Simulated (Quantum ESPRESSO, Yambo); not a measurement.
Planning a run of Yambo 5.3.0 on FeS2 (Marcasite). The input:

```
HF_and_locXC
gw0
dyson
ppa
em1d
rim_cut
RandQpts= 1000000
RandGvec= 1 RL
EXXRLvcs= 82 Ry
VXCRLvcs= 328 Ry
Chimod= "HARTREE"
% BndsRnXp
 1 | 136 |
%
NGsBlkXp= 10 Ry
% LongDrXp
 1 | 1 | 1 |
%
% GbndRnge
 1 | 136 |
%
DysSolver= "n"
ExtendOut
PPAPntXp= 27.21138 eV
% QPkrange
 5 | 5 | 27 | 30 |
 6 | 6 | 27 | 30 |
 1 | 1 | 27 | 30 |
%
GDamping= 1.0 eV
```

```sh
OMP_NUM_THREADS=2 mpirun -n 2 yambo -F gw3.in -J gw3,gw1_W -C gw3 > gw3.log
```

The stored states that it reads are on a 4×2×4 mesh. It takes space group Pnnm (No. 58, orthorhombic). The conventional cell has a = 4.445 Å, b = 5.425 Å, c = 3.386 Å, α = 90.00°, β = 90.00°, γ = 90.00°. Nearest to Fe lie 6 S at 2.24 to 2.25 Å. Nearest to S lie 1 S at 2.21 Å and 3 Fe at 2.24 to 2.25 Å. Farther neighbours and most contacts between anions are not listed.

**Question.** Estimate wall time and host memory on 2 MPI ranks of Arm Neoverse V1, shared host.

It took 54 s; on shared hardware allow 27 s to 1.8 min. Peak host memory was 1.6 GiB.

The screening grows as filled bands × empty bands × pairs of k points, times the square of the screening basis for the matrix.

[Paths, hosts, dates, memory and timing lines, banners, echoed tables and standing remarks are left out of the program output.]

[Logs are printed without paths, hosts, clocks, repeated set-up lines and the standing remarks that a program may print on its own settings, such as how far it seeks lower states.]

[Runs of the session that timed out or met a known fault of the program may be left out.]

[Hosts, paths, dates, database ids (printed as entryN), source tags and the programs' standing remarks are cut or masked in the printed files.]

[This study's Quantum ESPRESSO runs used version 7.5.]
